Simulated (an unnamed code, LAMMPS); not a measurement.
**What do other settings change for liquid ethyl methyl carbonate at 300 K (120 atoms)?**

Density of this cell: 1.01 g/cm³. The cell holds 120 atoms: 32 C, 24 O and 64 H. Its edges and angles: a = 11.104 Å, b = 11.104 Å, c = 11.104 Å, α = 90.0°, β = 90.0°, γ = 90.0°. 8 ethyl methyl carbonate placed at random, at 1.01 g/cm³; overlaps pushed apart, then 10 ps at 450 K with MMFF94 bonds, angles, torsions, charges and radii (Halgren, J. Comput. Chem. 17, 490 (1996)) in harmonic and 12-6 forms. Snapshot after 20 ps at 300 K and fixed volume.

Geometry: as in the input.

Reference run: Kohn-Sham DFT, PBE+D3(BJ), PAW (set soft_2), plane waves (unnamed code), cutoff 420 eV, Γ point, fermi-dirac smearing of 0.05 eV.

* r.m.s. force component: 0.9001 eV/Å
* pressure: 0.8002 GPa
* gap (highest filled to lowest empty level): 5.343 eV
* SCF cycles: 10
* time: 14 s on 4 threads of Arm Neoverse V2, shared host

Q: Estimate how much each variant changes the results, and its time and memory.
- functional RPBE+D3(BJ)
- cutoff 200 eV
- support functions medium
- own harder PAW set (930 eV)
- dispersion D4
- k-mesh 2×2×2
- basis.ecutwfc = "400 eV", scf.mixing.algorithm = "anderson", scf.mixing.beta = 0.3 and scf.mixing.ndim = 2

Each row is set against the plane-wave reference (Kohn-Sham DFT, PBE+D3(BJ), PAW (set soft_2), plane waves; r.m.s. force component 0.900 eV/Å). Energies are set beside the reference only for runs with its functional, potentials and electron count. The program adds a Pulay correction for the finite basis to its stress, so pressure follows the cutoff otherwise than in a code without one. Times are for 4 threads of Arm Neoverse V2, shared host. The reference's time includes ELF and grids, which some other runs skip.

```csv
run,"Δ force, r.m.s. (meV/Å)",share of r.m.s. force (%),Δ energy (meV/atom),Δ pressure (GPa),Δ gap (eV),cycles,time,host memory (GiB)
reference,-,-,-,-,-,10,14 s,1.4
functional RPBE+D3(BJ),90.6,10.1,-,0.558,-0.0053,10,14 s,1.4
cutoff 200 eV,845,93.9,1923,0.998,-0.117,11,7.4 s,0.65
support functions medium,5.82,0.647,-4.26,-0.0361,5.0e-4,14,2.5 min,3.5
own harder PAW set (930 eV),9.70,1.08,-,0.015,0.0034,13,50 s,4.5
dispersion D4,4.36,0.484,-,0.0307,0,10,15 s,1.4
k-mesh 2×2×2,0.867,0.0963,0.0926,-0.0037,-0.003,10,2 min,7.1
"basis.ecutwfc = "400 eV", scf.mixing.algorithm = "anderson", scf.mixing.beta = 0.3 and scf.mixing.ndim = 2",3.83,0.425,3.39,0.0106,-3.0e-4,17,16 s,1.3
```

Among the changes of functional, dispersion, potentials or spin set against this reference, functional RPBE+D3(BJ) moves the forces most, by 91 meV/Å r.m.s. (10 %). Among numerical settings the force difference runs from 0.87 meV/Å (k-mesh 2×2×2) to 845 meV/Å (cutoff 200 eV). At 120 atoms the run with support functions medium takes roughly 10 times the time of plane waves (whose run also made extra analyses, so the like-for-like ratio is larger), in 14 SCF cycles against 10. In energy the support functions at preset levels lie below plane waves at 420 eV. Their grid holds more waves than that cutoff, so part of the difference is likely the reference's own basis error. 

[Logs are printed without paths, hosts, clocks, repeated set-up lines and the standing remarks that a program may print on its own settings, such as how far it seeks lower states.]

[Hosts, paths, dates, database ids (printed as entryN), source tags and the programs' standing remarks are cut or masked in the printed files.]

[The MMFF94 radii named for the starting cell were scaled by 0.96; in molecules described by MMFF94, hydrogen bound to N, O or S took a small fixed 12-6 site in their place.]
